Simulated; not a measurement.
# Charge state +1 of V_C in MgB2C2 (Pnnm), part 2 of 2

Aim: the structure, spin and electronic states of V_C in MgB2C2 (Pnnm) with charge +1. The model is a cell of 80 host atoms with 1 C taken out.

Plane-wave PAW DFT, PBEsol; relaxation and single points of a defect supercell at fixed charge in a uniform background.

So far: The structure; Geometry, PBEsol.

### 3. Levels and charges at this geometry

Level of this step: plane-wave PAW DFT, PBEsol; single point of a charged defect supercell on the structure relaxed with PBEsol.

The relaxed structure is kept and the sampling changed to a 2×2×2 shifted mesh. This run also reports how far each state near the gap is spread, and the spin density at the nuclei.

The sampling is now a 2×2×2 shifted mesh.

File qp1_M1.point/input.yaml:

```yaml
crystal:
  checkpoint: "../qp1_M1.relax.run"
  host: checkpoint
total_charge: 1
basis:
  ecutwfc: 420
  xc_grid: 2
hamiltonian:
  xc: pbesol
kpoints:
  mp_grid: { grid: [2, 2, 2], shift: [0.5, 0.5, 0.5] }
magnetization:
  spin_polarized: true
  initial_magnetization: 1
  spin_locking: { lock_magnetization: hard }
scf:
  occupations: { method: fermi_dirac, width: 0.01 }
  max_iter: 60
output:
  forces: true
  eigenvalues: true
  charged_corrections:
    epsilon: [10.49, 6.47, 9.37]
    static_epsilon: [15.98, 10.31, 13.23]
    defect_position: [0.497092, 0.282568, 0.625]
  eigenstates: { localisation: true }
  populations: true
  efg: {}
checkpoint:
  read: "../qp1_M1.relax.run"
  write: "../qp1_M1.point.run"
  compress: false
  write_wavefunctions: false
  write_every: 100000
```

On the command line:

```console
$ dft run input.yaml --threads 4 --pin off --max-ram 6594MiB --backend cpu --events-out ev --progress --plain --runs-dir out
```

Numbers of over 12 decimals in the logs are rounded to 6 here.

The program printed:

```text
[...]
crystal.checkpoint: the structure is that of <dir>, a `relax` run, at its step 7: its result, under pbesol at a charge of 1 e; 79 atoms read, 0 with a starting moment; crystal.structure_sha256 for this input is
[...]
Crystal: 79 atoms, lattice volume = 732.606 Å³
Basis set: ecut = 420 eV, 14317 PW (Γ), exchange–correlation on 120×120×150 points (8 copies of the dense FFT grid, shifted against one another)
Bands: 269, of which v1, the nominal top of the filled ones, is band 190 counted from 1 (189 counted from 0)
Symmetry: 1 space group operations
[...]
k-points: 4 of 8 (time reversal used)
[...]
Stability of the state it starts from, as read at its close in the collinear treatment: not read negative (Ritz values of 1 − χ₀K, real part plus size of imaginary part, from 1.1 to 1.6, by its mixing steps under no symmetry); [...]
Starting moments: Σ|m| = 1 μB on 79 of 79 sites; this step starts from the density that it was given
[...]
iter 1 solved again at ethr=3.37e-5 eV; its pass at ethr=3.10e-3 eV (dr2=1.28e-1 eV) is discarded
[...]
SCF iter   9: F=-43141.241329 eV  HF=-43141.241329 eV  |F-HF|=7.35e-10  |Δ(HF+E_count)|=   2.39e-9  Δρ=2.31e-7 (↑2.31e-7 ↓1.80e-7)  dr2=1.75e-9  dr2_m=8.07e-11  M=1.000 μB ∫|m|=1.086 μB  ethr=5.23e-12  ⟨swp⟩=3.0  Hψ=3970  notcnv=0
SCF 1 converged in 9 iterations: F = -43141.241329 eV  dr2 = 1.75e-9
[...]
SCF converged after 9 iterations
[...]
Magnetization: 1.0000 μB (190.0000 up, 189.0000 down)
Absolute magnetization: 1.0874 μB (∫|ρ↑−ρ↓|, with the PAW one-centre terms)
[...]
Per-site moments (μB) at R_I (Å): [(0.00101009, 0.950463), (0.00058772, 0.948315), (0.00069773, 0.947708), [... 76 left out ...]
Free energy (F): -43141.241329 eV
[...]
Internal energy: -43141.241329 eV  (E = F + TS)
E sigma→0 (E₀):  -43141.241329 eV
Fermi energy:    8.828908 (↑ 9.033806, ↓ 8.248920) eV
[...]
--- Forces (eV/Å), atoms counted from 1 ---
  atom   1  Mg    -0.01067300    -0.03539514    -0.00027387
  atom   2  Mg    -0.02047213    -0.05770839     0.00070940
  [... 39 atoms left out ...]
  atom  42  Mg     0.03602309    -0.09986345     0.00004291
  [... 1 atom left out ...]
  atom  44  Mg     0.04553745     0.12084032    -0.05257461
  atom  45  B     -0.00936758    -0.22055335     0.00005316
  [... 6 atoms left out ...]
  atom  52  B     -0.03997485     0.06665380    -0.09617819
  [... 3 atoms left out ...]
  atom  56  C      0.06746987     0.13366924     0.07619331
  atom  57  C      0.07594910     0.13747149     0.14034793
  [... 5 atoms left out ...]
  atom  63  Mg     0.04676332     0.11945184     0.05243148
  [... 7 atoms left out ...]
  atom  71  B     -0.04470351     0.06815071     0.08621518
  [... 4 atoms left out ...]
  atom  76  C      0.06605941     0.13669299    -0.07453144
  atom  77  C      0.07792902     0.13792108    -0.13349060
  [... 2 atoms left out ...]
  max |Σ_I F_I| component: 7.36e-6 eV/Å
--- PAW observables at the nuclei: V_zz in 10²¹ V/m², potentials from the cell's mean, atoms counted from 1 ---
  [... 82 lines on atoms farther from the defect left out ...]
  atom  42  Mg V_zz =    +1.223270   η = 0.3859   by run symmetry: allowed
            electrostatic potential = -1101.695239 V   contact ρ = 7762.740476 e/Å³   contact ρ_s (e/Å³): all electrons +0.231658, valence +0.235206
  [... 2 lines on atoms farther from the defect left out ...]
  atom  44  Mg V_zz =    +1.094192   η = 0.2809   by run symmetry: allowed
[...]
atom  45  B  V_zz =    -2.358292   η = 0.4074   by run symmetry: allowed
[...]
atom  52  B  V_zz =    -3.272219   η = 0.0838   by run symmetry: allowed
[...]
atom  56  C  V_zz =    +2.387407   η = 0.4215   by run symmetry: allowed
[...]
atom  57  C  V_zz =    +2.089281   η = 0.6175   by run symmetry: allowed
[...]
atom  63  Mg V_zz =    +1.094597   η = 0.2791   by run symmetry: allowed
[...]
atom  71  B  V_zz =    -3.284580   η = 0.0857   by run symmetry: allowed
[...]
atom  76  C  V_zz =    +2.382657   η = 0.4241   by run symmetry: allowed
[...]
atom  77  C  V_zz =    +2.086440   η = 0.6210   by run symmetry: allowed
[...]
F Makov-Payne    = n/a  (the rows are of the electrons' constant alone; dft place-levels tells what screens the charge)
[...]
--- Band table (eV; the first three rows and the last of 8) ---
[...]
[... further k-points left out ...]
--- Löwdin populations: 79 sites ---
  site symbol       q [e]    m [muB]
     0     Mg      8.3048     0.0008
     1     Mg      8.3044     0.0007
  [... 39 atoms left out ...]
    41     Mg      8.3500     0.0159
  [... 1 atom left out ...]
    43     Mg      8.3475     0.0183
    44      B      3.3994     0.2562
  [... 6 atoms left out ...]
    51      B      3.1937     0.0878
  [... 3 atoms left out ...]
    55      C      4.5983    -0.0017
    56      C      4.5994     0.0091
  [... 5 atoms left out ...]
    62     Mg      8.3475     0.0183
  [... 7 atoms left out ...]
    70      B      3.1914     0.0870
  [... 4 atoms left out ...]
    75      C      4.5984    -0.0018
    76      C      4.5995     0.0090
  [... 2 atoms left out ...]
  spilling = 0.005194 (of n_electrons = 379.000000)
```

Wall time 2.2 min (4 threads of Arm Neoverse V2, shared host); peak memory 4 GiB; 8.7 min of CPU time.

Under PBEsol at a 2×2×2 shifted mesh the largest force component on this structure is 0.31 eV/Å, so it isn't at rest in these settings.

States next to the filling edge at the first k-point, on the run's own zero (eigenstates.tsv). The participation number counts the atoms that a state is spread over, of 79; bands count from 0.

```tsv
spin	band	energy (eV)	occupation	participation	largest share on	share
down	183	7.048	1.00	46.3	C13	0.05
down	184	7.103	1.00	40.7	C33	0.06
down	185	7.159	1.00	43.9	C16	0.06
down	186	7.240	1.00	41.4	B45	0.08
down	187	7.494	1.00	32.4	C13	0.04
down	188	7.637	1.00	50.2	C14	0.04
down	189	9.032	0.00	26.8	B45	0.12
down	190	9.360	0.00	40.2	B46	0.07
down	191	9.409	0.00	47.0	B45	0.05
down	192	9.647	0.00	45.5	B26	0.05
down	193	9.735	0.00	47.2	B11	0.05
up	184	7.090	1.00	41.7	C33	0.06
up	185	7.138	1.00	43.8	C16	0.06
up	186	7.195	1.00	47.3	B45	0.05
up	187	7.489	1.00	32.4	C13	0.04
up	188	7.625	1.00	50.1	C14	0.04
up	189	8.797	1.00	23.5	B45	0.15
up	190	9.271	0.00	32.2	B46	0.08
up	191	9.345	0.00	45.6	B52	0.05
up	192	9.605	0.00	45.8	B26	0.05
up	193	9.705	0.00	50.5	B11	0.05
up	194	9.742	0.00	47.5	B12	0.06
```

Under PBEsol at the first k-point of a 2×2×2 shifted mesh, the highest filled state is spin up, spread over 23 of 79 atoms, and the lowest empty one, 0.23 eV above it, is spin down, spread over 27 of 79 atoms.

Löwdin populations of the atoms near the centre, and their excess over far atoms of the same element, which can also hold differences between inequivalent host sites (the log counts sites from 0):

```tsv
atom	distance from the centre (Å)	electrons	excess
B45	1.56	3.399	0.266
B52	1.75	3.194	0.060
B71	1.75	3.191	0.058
Mg42	2.27	8.350	0.045
Mg44	2.34	8.348	0.043
Mg63	2.34	8.348	0.043
C57	2.68	4.599	-0.033
C77	2.69	4.599	-0.033
```

The largest moments in the atoms' spheres: B45 0.05, B64 0.02, B25 0.02, B52 0.02, B71 0.02, Mg42 0.01 μB.

Contact couplings A = (2/3) μ0 ge μB gN μN ρs / (2S h), for each element's most abundant magnetic isotope:

```tsv
atom	isotope	distance from the centre (Å)	contact spin density (e/Å³)	A (MHz)
B45	11B	1.56	0.110	23.4
Mg63	25Mg	2.34	0.285	-11.6
Mg44	25Mg	2.34	0.284	-11.5
Mg42	25Mg	2.27	0.232	-9.4
C54	13C	3.73	0.0435	7.2
B25	11B	3.21	0.0266	5.7
B64	11B	3.21	0.0264	5.6
C76	13C	2.69	-0.0309	-5.1
C56	13C	2.69	-0.0309	-5.1
B48	11B	3.56	0.0226	4.8
```

From the caveats of place-levels on the PBEsol run of this state at a 2×2×2 shifted mesh, each cut to its opening words:

- charge +1 (1 μB): how wide its charge is, is not read beside other atoms or cores, and a band state would take no correction
- charge +1 (1 μB): the host's ions (past the first shell or, of a walk that freed a part, those that it held) aren't shown at rest: they stand up to 0.144 Å off their sites, 1.11 [...]
- charge +1 (1 μB): the far atoms show a dipole or second moment of the defect's charge, for which the correction takes or leaves out 0.071 eV: further moments aren't read, and [...]
- charge +1 (1 μB): its sublattices stand up to 0.0267 Å off the host's, which by the two runs' forces adds about -0.06 eV to its energy against the host's, and moves the band [...]
- charge +1 (1 μB): its displacements don't fall off away from the defect: farther atoms stand 0.017 Å off the host's places

### 4. Results

| Quantity | Value |
| --- | --- |
| charge | +1 |
| total moment | 1.00 μB, locked in the input |
| energy gained in the first finished relaxation of this state as set up | 2.76 eV, from the randomly displaced start |
| largest displacement from the ideal sites | 0.17 Å |
| atoms nearest to the centre | B 1.56, B 1.75, B 1.75, Mg 2.27, Mg 2.34, Mg 2.34 Å |
| correction by place-levels, image charge and alignment (PBEsol) | 0.06 eV |
| highest filled state at the first k-point | spin up, spread over 23 of 79 atoms |
| lowest empty state at the first k-point | 0.23 eV above it, spin down, spread over 27 of 79 atoms |

In words: At charge +1 the cell relaxes by 2.76 eV from its start (a figure that depends in part on that start) in its first finished relaxation; after the last one (PBEsol) atoms stand up to 0.17 Å from the ideal sites; at the first k-point the highest filled state is spread over 23 of 79 atoms and the lowest empty one lies 0.23 eV above it. place-levels (PBEsol) holds charge +1 at 1 μB, and puts (+2/+1) at 0.32 eV and (+1/0) at 0.64 eV above the valence top, with a gap of 1.27 eV. The energy fell by 2.760 eV from the randomly displaced start; against the sites as typed, B71 ends farthest off, by 0.17 Å, once the mean shift is taken out. Keep in mind: the images are only 8.5 Å apart; PBEsol makes the gap too small and tends to spread out bound carriers; force components of up to 0.31 eV/Å remain in a run at the final settings.

[Logs are printed without paths, hosts, clocks, repeated set-up lines and the standing remarks that a program may print on its own settings, such as how far it seeks lower states.]

[Hosts, paths, dates, database ids (printed as entryN), source tags and the programs' standing remarks are cut or masked in the printed files.]

[A defect's name tells the site on which it was built; relaxed atoms can leave that site.]

[For some hosts the program warned that the k-mesh of the response run may be too coarse for force constants and the static dielectric constant; such warnings are not shown here.]
